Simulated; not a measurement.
# GaAs (F-43m): modes against uniaxial strain along [110], part 2 of 3

Aim: how do the optical modes of GaAs (F-43m) shift and split under this strain?

DFT PBE, scalar-relativistic, plane waves, PAW; PAW set soft_1.

So far: The starting structure; Relaxation.

### 3. Tight relaxation

Phonons need small forces and stress, so the relaxation is finished with tight tolerances on 12×12×12 k points.

input.yaml

```yaml
crystal:
  lattice:
    - [0.0, 2.8729471804, 2.8729471804]
    - [2.8729471804, 0.0, 2.8729471804]
    - [2.8729471804, 2.8729471804, 0.0]
  atoms:
    - { symbol: Ga, position: [0.0, 0.0, 0.0] }
    - { symbol: As, position: [0.75, 0.75, 0.75] }
kpoints:
  mp_grid: { grid: [12, 12, 12] }
hamiltonian:
  xc: pbe
  pseudopotentials: { kind: paw, paw: { folder: soft_1 } }
scf:
  occupations: { method: gaussian, width: 0.02 }
output:
  forces: true
  stress: true
  eigenvalues: true
  write_density: true
  write_potential: true
  elf: true
  volumetric_format: npy
relax:
  adjacent_minimum: "off"
  f_tol: 0.001
  max_steps: 60
  cell: { stress_tol: 0.01 }
```

Launch:

```bash
> dft run input.yaml --threads 4 --pin off --max-ram 10240MiB --backend cpu --events-out ev --progress --plain --runs-dir out
```

Numbers of over 12 decimals in the logs are rounded to 6 here.

What it wrote:

```text
[...]
Crystal: 2 atoms, lattice volume = 47.426 Å³
Basis set: ecut = 420 eV, 941 PW (Γ), exchange–correlation on 60×60×60 points (8 copies of the dense FFT grid, shifted against one another)
Bands: 18, of which v1, the nominal top of the filled ones, is band 14 counted from 1 (13 counted from 0)
Symmetry: 24 space group operations
[...]
k-points: 72 of 1728 (time reversal used)
[...]
k-point 71: bands = [... 10 lower, -2.7578, 0.8730, 3.9856, 4.1772, 11.6894, 11.9908, 12.5541, 13.3222]
--- Relaxed structure (1 steps of the walk, 1 accepted, 1 SCFs on fresh bases) ---
[...]
cell:  # Å, volume = 47.4256 Å³
    - [0.0, 2.8729471804, 2.8729471804]
    - [2.8729471804, 0.0, 2.8729471804]
    - [2.8729471804, 2.8729471804, 0.0]
  atoms:
    - { symbol: Ga, position: [0.0, 0.0, 0.0] }
    - { symbol: As, position: [0.75, 0.75, 0.75] }
[key lines of the parts left out:]
SCF converged after 6 iterations
Free energy (F): -8639.873129 eV
Fermi energy:    7.374946 eV
P = ⅓ Tr σ = 0.0009 GPa (0.009 kbar)
```

Run time: 4.2 s. Hardware: 4 threads of Arm Neoverse V1, shared host; peak memory 0.42 GiB; 15 s of CPU time.

Little changed from the start: no atom moved by 0.005 Å and no cell edge by 0.1 %.

Numbers from this step:

```yaml
pressure: 8.57e-4 GPa
```

Valence density in the ac plane of a cell with a along [110], b along [-110] and c along [001] of the cube at fractional y = 0.000, with atoms of Ga and As within 0.2 Å of it. It is the smooth field of the valence electrons, not physical close to the nuclei.

Ten steps, logarithmic in the rise over the least value, from '0' (0 e/Å³) to '9' (36 e/Å³), each cell a mean:
```
85200000025873100000137
42100000012431000000013
11000000001110000000001
00000000000000000000000
00000000000000000000000
00000000000000000000000
00000000000000000000000
00000000000000000000000
00000110000000001110000
00011221100000012221000
00013663100000125752100
00126995210000138983100
01125885211001137973110
21112442111221123432112
64111111124652111111125
96210000126984110001148
```
Columns run along a (8.1 Å), rows up along c (5.7 Å), edges of the conventional cell, whose origin can differ from the input's. Atoms in or near the plane, at fractional coordinates: Ga at (0.50, 0.00), Ga at (0.00, 0.00), As at (0.75, 0.25), As at (0.25, 0.25).

ELF in the ac plane of a cell with a along [110], b along [-110] and c along [001] of the cube at fractional y = 0.000, with atoms of Ga and As within 0.2 Å of it. It is the smooth field of the valence electrons, not physical close to the nuclei.

Values, 9 rows by 16 columns, each cell a mean:
```
0.10 0.23 0.26 0.21 0.19 0.26 0.25 0.13 0.10 0.23 0.26 0.21 0.19 0.26 0.25 0.13
0.26 0.24 0.13 0.04 0.03 0.09 0.21 0.26 0.26 0.24 0.13 0.04 0.03 0.09 0.21 0.26
0.15 0.10 0.04 0.02 0.02 0.03 0.08 0.14 0.15 0.10 0.04 0.02 0.02 0.03 0.08 0.14
0.03 0.03 0.04 0.09 0.11 0.06 0.03 0.03 0.03 0.03 0.04 0.09 0.11 0.06 0.03 0.03
0.02 0.08 0.28 0.48 0.51 0.36 0.13 0.02 0.02 0.08 0.28 0.48 0.51 0.36 0.13 0.02
0.07 0.31 0.56 0.55 0.52 0.58 0.42 0.12 0.07 0.31 0.56 0.55 0.52 0.58 0.42 0.12
0.25 0.56 0.63 0.23 0.14 0.53 0.63 0.33 0.25 0.56 0.63 0.23 0.14 0.53 0.63 0.33
0.25 0.49 0.74 0.51 0.43 0.70 0.61 0.30 0.25 0.49 0.74 0.51 0.43 0.70 0.61 0.30
0.08 0.23 0.53 0.62 0.60 0.61 0.32 0.08 0.08 0.23 0.53 0.62 0.60 0.61 0.32 0.08
```
Columns run along a (8.1 Å), rows up along c (5.7 Å), edges of the conventional cell, whose origin can differ from the input's. Atoms in or near the plane, at fractional coordinates: Ga at (0.50, 0.00), Ga at (0.00, 0.00), As at (0.75, 0.25), As at (0.25, 0.25).

Electrostatic potential energy in the ac plane of a cell with a along [110], b along [-110] and c along [001] of the cube at fractional y = 0.000, with atoms of Ga and As within 0.2 Å of it. With pseudopotentials it is smooth inside the atoms' cores, unlike the true potential.

Ten even steps from '0' (-8 eV) to '9' (41 eV), each cell a mean:
```
96123333216982133333138
31133333311321233333212
12233333321112333333321
33333333333333333333333
33333333333333333333333
33333333333333333333333
33333333333333333333333
33333333333333333333333
33333223333333332223333
33320000233333310001333
33300330133333201310233
33202882023333105950133
22201661022222104740122
11210000121111200100211
73121112213751121012116
97123333217993133332139
```
Columns run along a (8.1 Å; values clipped at the 3rd and 97th percentile), rows up along c (5.7 Å), edges of the conventional cell, whose origin can differ from the input's. Atoms in or near the plane, at fractional coordinates: Ga at (0.50, 0.00), Ga at (0.00, 0.00), As at (0.75, 0.25), As at (0.25, 0.25).

The forces vanish by symmetry and the pressure is 0.001 GPa, within the tolerances set. The cell now holds 23.71 Å³/atom.

### 4. Zone-centre response at rest

Phonons follow from the second derivative of the energy, found here by linear response.

The modes at rest are the reference of the series.

input.yaml, the sections that differ from step 3:

```yaml
output:
  eigenvalues: true
phonons:
  method: dfpt
# crystal, kpoints, hamiltonian, scf: as in step 3
# relax: removed
```

What it wrote:

```text
zone centre: on kpoints.mp_grid the ground state, and the responses unless they are solved on pairs of k-points, stand on 163 of the mesh's 1728 k-points, reduced under 8 symmetry operations, with k and −k counted as one. Each operation leaves every solved displacement unchanged or reverses it
[...]
Crystal: 2 atoms, lattice volume = 47.426 Å³
Basis set: ecut = 420 eV, 941 PW (Γ), exchange–correlation on 60×60×60 points (8 copies of the dense FFT grid, shifted against one another)
Bands: 18, of which v1, the nominal top of the filled ones, is band 14 counted from 1 (13 counted from 0)
Symmetry: 24 space group operations
k-points: 163 of 1728 (irreducible under 8 space group operations, time reversal used)
[...]
SCF iter   1: F=—  HF=-8639.954971 eV  |F-HF|=—  |Δ(HF+E_count)|=         —  Δρ=4.21e-2  dr2=4.61e-1  ethr=3.10e-3  ⟨swp⟩=6.0  Hψ=13924  notcnv=0
[...]
SCF iter  10: F=-8639.873129 eV  HF=-8639.873129 eV  |F-HF|=0.00e0  |Δ(HF+E_count)|=  4.07e-10  Δρ=1.29e-8  dr2=5.35e-14  ethr=1.00e-12  ⟨swp⟩=6.0  Hψ=13200  notcnv=0
SCF 1 converged in 10 iterations: F = -8639.873129 eV  dr2 = 5.35e-14
[...]
DFPT response loops at Γ: preconditioner auto → none (the input reference at scf.mixing.eps_inf says where Resta's filter doesn't serve); β = 0.50; Broyden in place of MSR1
SCF converged after 10 iterations
Free energy (F): -8639.873129 eV
[...]
Internal energy: -8639.873129 eV  (E = F + TS)
E sigma→0 (E₀):  -8639.873129 eV
Fermi energy:    7.374946 eV
[...]
--- Band table (eV; the first three rows and the last of 163) ---
  k-point 0: bands = [... 10 lower, -5.0960, 7.2929, 7.2929, 7.2929, 7.4543, 11.0194, 11.0194, 11.0194]
  k-point 1: bands = [... 10 lower, -5.0199, 6.0126, 7.1884, 7.1884, 8.4032, 11.1447, 11.1773, 11.1773]
  k-point 2: bands = [... 10 lower, -4.7982, 4.5938, 6.9405, 6.9405, 8.7317, 11.5350, 11.5350, 11.8328]
  k-point 162: bands = [... 10 lower, -2.7578, 0.8730, 3.9856, 4.1772, 11.6894, 11.9908, 12.5541, 13.3222]
--- Phonons (Γ-DFPT): 2 representative perturbations + reference, on 163 of 1728 k-points (Σ response iterations 6) ---
  k mesh reduced under 8 symmetry operations, with k and −k counted as one. Each operation leaves every solved displacement unchanged or reverses it
  ASR residual: 1.262e-5 → 0.000e0 eV/Å²; symmetrization residual: 1.309e-6 eV/Å²
  ASR residual per site (eV/Å²): 4.29e-6 1.26e-5
  Γ frequencies (cm⁻¹): 0.00 0.00 0.00 251.90 251.90 251.90
  non-analytic LO–TO correction: not included (Born effective charges unavailable; polar crystals: no LO–TO splitting at Γ)
```

Run time: 13 s. Hardware: 4 threads; peak memory 0.72 GiB; 50 s of CPU time.

Reading the cycles: dr2 is the Hartree energy of the density residual (eV), the measure of convergence; HF is the Harris–Foulkes estimate of the energy, which meets the free energy F at convergence.

Numbers from this step:

```
sum-rule residual before enforcement                    : 1.26e-5 eV/Å²
point group                                             : -43m
highest optical mode at the zone centre (no LO-TO term) : 251.9 cm⁻¹
lowest optical zone-centre mode                         : 251.9 cm⁻¹
```

Without the LO-TO term. Patterns of degenerate modes are one choice out of their space. Modes at Γ, with each element's share of the kinetic energy:

```csv
mode,frequency (cm⁻¹),symmetry,Ga %,As %
1,0.0,acoustic,48,52
2,0.0,acoustic,48,52
3,0.0,acoustic,48,52
4,251.9,T2,52,48
5,251.9,T2,52,48
6,251.9,T2,52,48
```

Displacements in mode 4 (251.9 cm⁻¹), the largest set to 1:
```
Ga1  0.00  1.00  0.00
As2  0.00 -0.93  0.00
```

Before it was imposed, the acoustic sum rule was missed by 1.3e-5 eV/Å². Small misses are needed for a sound result but don't prove that mesh and cutoff are converged. The lowest optical mode is real, 252 cm⁻¹.

### 5. Relaxation of a member: uniaxial strain of +4 % along [110]

The cell takes a uniaxial strain of +4 % along [110]. The strained length and the angles are held, while the rest of the cell and the atoms relax.

input.yaml, the sections that differ from step 4:

```yaml
crystal:
  lattice:
    - [0.0577719927, 2.930093075, 2.8369898459]
    - [2.930093075, 0.0577719927, 2.8369898459]
    - [2.9878650676, 2.9878650676, 0.0]
  atoms:
    - { symbol: Ga, position: [-0.0018415022, -0.0018415022, 0.0018415022] }
    - { symbol: As, position: [0.7518415022, 0.7518415022, 0.7481584978] }
  conventional_axes: [[0, 0, 1], [1, -1, 0], [1, 1, -1]]
output:
  forces: true
  stress: true
  eigenvalues: true
relax:
  adjacent_minimum: "off"
  f_tol: 0.001
  max_steps: 60
  cell: { stress_tol: 0.01, fix: [a, angles] }
# kpoints, hamiltonian, scf: as in step 4
# phonons: removed
```

What it wrote:

```text
[...]
Crystal: 2 atoms, lattice volume = 48.695 Å³
Basis set: ecut = 420 eV, 937 PW (Γ), exchange–correlation on 60×60×60 points (8 copies of the dense FFT grid, shifted against one another)
Bands: 18, of which v1, the nominal top of the filled ones, is band 14 counted from 1 (13 counted from 0)
Symmetry: 4 space group operations
[...]
k-points: 280 of 1728 (time reversal used)
[...]
--- Relaxed structure (3 steps of the walk, 3 accepted, 1 SCFs on fresh bases) ---
[...]
cell:  # Å, volume = 48.4835 Å³
    - [0.057809, 2.930057, 2.824758]
    - [2.930057, 0.057809, 2.824758]
    - [2.9878650676, 2.9878650676, -5.265880674268887e-11]
  atoms:
    - { symbol: Ga, position: [-0.00242649, -0.00242649, 0.00242649] }
    - { symbol: As, position: [0.752426, 0.752426, 0.747574] }
[key lines of the parts left out:]
SCF converged after 6 iterations
Free energy (F): -8639.850629 eV
Fermi energy:    7.125490 eV
P = ⅓ Tr σ = -1.2329 GPa (-12.329 kbar)
```

The job ended after 25 s (4 threads; peak memory 0.6 GiB).

The steps of the relaxation:

| step | energy less that of the first step (eV) | largest force component (eV/Å) | pressure (GPa) | volume (Å³) |
| --- | --- | --- | --- | --- |
| 1 | 0.0000 | 0.0482 | -1.45 | 48.69 |
| 2 | -0.0004 | 0.0001 | -1.24 | 48.49 |
| 3 | -0.0004 | 0.0007 | -1.23 | 48.48 |
| 4* | -0.0004 | 0.0007 | -1.23 | 48.48 |

Relaxation steps marked * repeat the geometry before them on a plane-wave basis chosen anew for their cell, so energy and pressure can jump there.

Forces are held to the 4 operations that the run works with; a distortion that breaks them can't arise in this run.

```csv
"conventional cell, symmetrised",before,after,change
a (Å),4.062,4.062,-0.0 %
b (Å),4.225,4.225,-0.0 %
c (Å),5.674,5.650,-0.4 %
volume (Å³/atom),24.35,24.24,-0.4 %
```

The relaxed structure:

```cif
data_structure
_symmetry_space_group_name_H-M 'P 1'
_symmetry_Int_Tables_number 1
_cell_length_a 4.0704
_cell_length_b 4.0704
_cell_length_c 4.2255
_cell_angle_alpha 58.731
_cell_angle_beta 58.731
_cell_angle_gamma 59.864
_cell_volume 48.48
loop_
_atom_site_label
_atom_site_type_symbol
_atom_site_fract_x
_atom_site_fract_y
_atom_site_fract_z
_atom_site_occupancy
Ga1 Ga 0.99757 0.99757 0.00243 1
As2 As 0.75243 0.75243 0.74757 1
```

This step gave:

```
pressure          : -1.233 GPa
volume per atom   : 24.24 Å³
gap on the k-mesh : 0.1086 eV
```

The largest force component left is 0.67 meV/Å.

### 6. Zone-centre modes of the member: uniaxial strain of +4 % along [110]

The zone-centre modes follow for uniaxial strain of +4 % along [110].

input.yaml, the sections that differ from step 5:

```yaml
crystal:
  lattice:
    - [0.0578085465, 2.9300565211, 2.8247582938]
    - [2.9300565211, 0.0578085465, 2.8247582938]
    - [2.9878650676, 2.9878650676, -1.0e-10]
  atoms:
    - { symbol: Ga, position: [-0.0024264945, -0.0024264945, 0.0024264945] }
    - { symbol: As, position: [0.7524264945, 0.7524264945, 0.7475735055] }
output:
  eigenvalues: true
phonons:
  method: dfpt
# kpoints, hamiltonian, scf: as in step 5
# relax: removed
```

What it wrote:

```text
[...]
Crystal: 2 atoms, lattice volume = 48.484 Å³
Basis set: ecut = 420 eV, 937 PW (Γ), exchange–correlation on 60×60×60 points (8 copies of the dense FFT grid, shifted against one another)
Bands: 18, of which v1, the nominal top of the filled ones, is band 14 counted from 1 (13 counted from 0)
Symmetry: 4 space group operations
k-points: 476 of 1728 (irreducible under 2 space group operations, time reversal used)
[...]
SCF iter   1: F=—  HF=-8639.932511 eV  |F-HF|=—  |Δ(HF+E_count)|=         —  Δρ=4.13e-2  dr2=4.53e-1  ethr=3.10e-3  ⟨swp⟩=6.0  Hψ=40190  notcnv=0
[...]
SCF iter  10: F=-8639.850629 eV  HF=-8639.850629 eV  |F-HF|=7.28e-12  |Δ(HF+E_count)|=  4.98e-10  Δρ=1.17e-7  dr2=9.73e-12  ethr=1.00e-12  ⟨swp⟩=4.0  Hψ=40929  notcnv=0
SCF 1 converged in 10 iterations: F = -8639.850629 eV  dr2 = 9.73e-12
[...]
DFPT response loops at Γ: preconditioner auto → Kerker (q_TF=auto, 2.490 Å⁻¹) (partly filled bands, converged f_vac=0.097); β = 1.00, the filter's whole step (`scf.mixing.beta` (0.50) is not read by the response loops under this deck's `scf.mixing.preconditioner`; to damp them name `kerker` or `kerker_dos`, under which they read `scf.mixing.beta`, and type it under 1.00, their step now; both keys bind the ground state too); Broyden in place of MSR1
SCF converged after 10 iterations
Free energy (F): -8639.850629 eV
[...]
Internal energy: -8639.850629 eV  (E = F + TS)
E sigma→0 (E₀):  -8639.850629 eV
Fermi energy:    7.125488 eV
[...]
--- Band table (eV; the first three rows and the last of 476) ---
  k-point 0: bands = [... 10 lower, -5.2225, 6.8515, 6.9339, 7.0712, 7.1798, 10.5883, 10.7115, 10.9767]
  k-point 1: bands = [... 10 lower, -5.1515, 5.6097, 6.9571, 6.9679, 8.0275, 10.6957, 10.8775, 11.1158]
  k-point 2: bands = [... 10 lower, -4.9449, 4.2329, 6.7197, 6.7536, 8.4446, 11.0201, 11.4200, 11.5546]
  k-point 475: bands = [... 10 lower, -2.9515, 0.6613, 4.2484, 4.6394, 8.2181, 8.7719, 16.5616, 16.7533]
[...]
ASR residual: 3.017e-5 → 0.000e0 eV/Å²; symmetrization residual: 6.010e-6 eV/Å²
  ASR residual per site (eV/Å²): 1.36e-5 3.02e-5
  Γ frequencies (cm⁻¹): 0.00 0.00 0.00 235.38 244.73 249.79
[...]
```

Run time: 58 s. Hardware: 4 threads; peak memory 1.4 GiB; 3.7 min of CPU time.

Numbers from this step:

```yaml
sum_rule_residual_before_enforcement: 3.02e-5 eV/Å²
point_group: mm2
highest_optical_mode_at_the_zone_centre_no_lo_to_term: 249.8 cm⁻¹
lowest_optical_zone_centre_mode: 235.4 cm⁻¹
```

Without the LO-TO term. Patterns of degenerate modes are one choice out of their space. Modes at Γ, with each element's share of the kinetic energy:

```
mode  frequency (cm⁻¹)  symmetry  Ga %  As %
   1               0.0  acoustic    48    52
   2               0.0  acoustic    48    52
   3               0.0  acoustic    48    52
   4             235.4        B2    52    48
   5             244.7        A1    52    48
   6             249.8        B1    52    48
```

Displacements in mode 4 (235.4 cm⁻¹), the largest set to 1:
```
Ga1  1.00  1.00  0.00
As2 -0.93 -0.93  0.00
```

Displacements in mode 6 (249.8 cm⁻¹), the largest set to 1:
```
Ga1 -1.00  1.00  0.00
As2  0.93 -0.93  0.00
```

Without the LO-TO term the lowest optical mode is real, 235 cm⁻¹, and the highest lies at 249.8 cm⁻¹.

### 7. A member of the series: uniaxial strain of -4 % along [110]

The cell takes a uniaxial strain of -4 % along [110]. The strained length and the angles are held, while the rest of the cell and the atoms relax.

input.yaml, the sections that differ from step 6:

```yaml
crystal:
  lattice:
    - [-0.0583824464, 2.8164117396, 2.9080842109]
    - [2.8164117396, -0.0583824464, 2.9080842109]
    - [2.7580292932, 2.7580292932, 0.0]
  atoms:
    - { symbol: Ga, position: [0.0020232359, 0.0020232359, -0.0020232359] }
    - { symbol: As, position: [0.7479767641, 0.7479767641, 0.7520232359] }
  conventional_axes: [[0, 0, 1], [1, -1, 0], [1, 1, -1]]
output:
  forces: true
  stress: true
  eigenvalues: true
relax:
  adjacent_minimum: "off"
  f_tol: 0.001
  max_steps: 60
  cell: { stress_tol: 0.01, fix: [a, angles] }
# kpoints, hamiltonian, scf: as in step 6
# phonons: removed
```

What it wrote:

```text
[...]
Crystal: 2 atoms, lattice volume = 46.115 Å³
Basis set: ecut = 420 eV, 905 PW (Γ), exchange–correlation on 60×60×54 points (8 copies of the dense FFT grid, shifted against one another)
Bands: 18, of which v1, the nominal top of the filled ones, is band 14 counted from 1 (13 counted from 0)
Symmetry: 4 space group operations
[...]
k-points: 280 of 1728 (time reversal used)
[...]
k-point 279: bands = [... 10 lower, -2.6479, 0.7689, 4.9370, 5.4248, 9.0339, 9.7432, 17.4905, 17.6457]
--- Relaxed structure (3 steps of the walk, 3 accepted, 1 SCFs on fresh bases) ---
[...]
cell:  # Å, volume = 46.3097 Å³
    - [-0.058773, 2.816802, 2.919565]
    - [2.816802, -0.058773, 2.919565]
    - [2.758029, 2.758029, 0.0]
  atoms:
    - { symbol: Ga, position: [0.0027415, 0.0027415, -0.0027415] }
    - { symbol: As, position: [0.747258, 0.747258, 0.752742] }
[key lines of the parts left out:]
SCF converged after 6 iterations
Free energy (F): -8639.846272 eV
Fermi energy:    7.873218 eV
P = ⅓ Tr σ = 1.5458 GPa (15.458 kbar)
```

It took 24 s on 4 threads; peak memory 0.59 GiB.

Step by step:

| step | energy less that of the first step (eV) | largest force component (eV/Å) | pressure (GPa) | volume (Å³) |
| --- | --- | --- | --- | --- |
| 1 | 0.0000 | 0.0793 | 1.86 | 46.12 |
| 2 | -0.0005 | 0.0161 | 1.58 | 46.29 |
| 3 | -0.0006 | 0.0008 | 1.55 | 46.31 |
| 4* | -0.0006 | 0.0008 | 1.55 | 46.31 |

Relaxation steps marked * repeat the geometry before them on a plane-wave basis chosen anew for their cell, so energy and pressure can jump there.

The run keeps the 4 symmetry operations that it works with, so distortions that break them were not tested.

```csv
"conventional cell, symmetrised",before,after,change
a (Å),3.900,3.900,+0.0 %
b (Å),4.066,4.067,+0.0 %
c (Å),5.816,5.839,+0.4 %
volume (Å³/atom),23.06,23.15,+0.4 %
```

Final coordinates:

```
Ga As
1.0
    -0.05877    2.81680    2.91957
     2.81680   -0.05877    2.91957
     2.75803    2.75803    0.00000
Ga As
1 1
Cartesian
  0.0000 0.0000 0.0160
  4.1370 4.1370 4.3633
```

Numbers from this step:

| Item | Value |
| --- | --- |
| pressure | 1.546 GPa |
| volume per atom | 23.15 Å³ |
| gap on the k-mesh | 0.05052 eV |

The largest force component left is 0.83 meV/Å.

(Part 2 of 3 ends here.)

[Logs are printed without paths, hosts, clocks, repeated set-up lines and the standing remarks that a program may print on its own settings, such as how far it seeks lower states.]

[Hosts, paths, dates, database ids (printed as entryN), source tags and the programs' standing remarks are cut or masked in the printed files.]
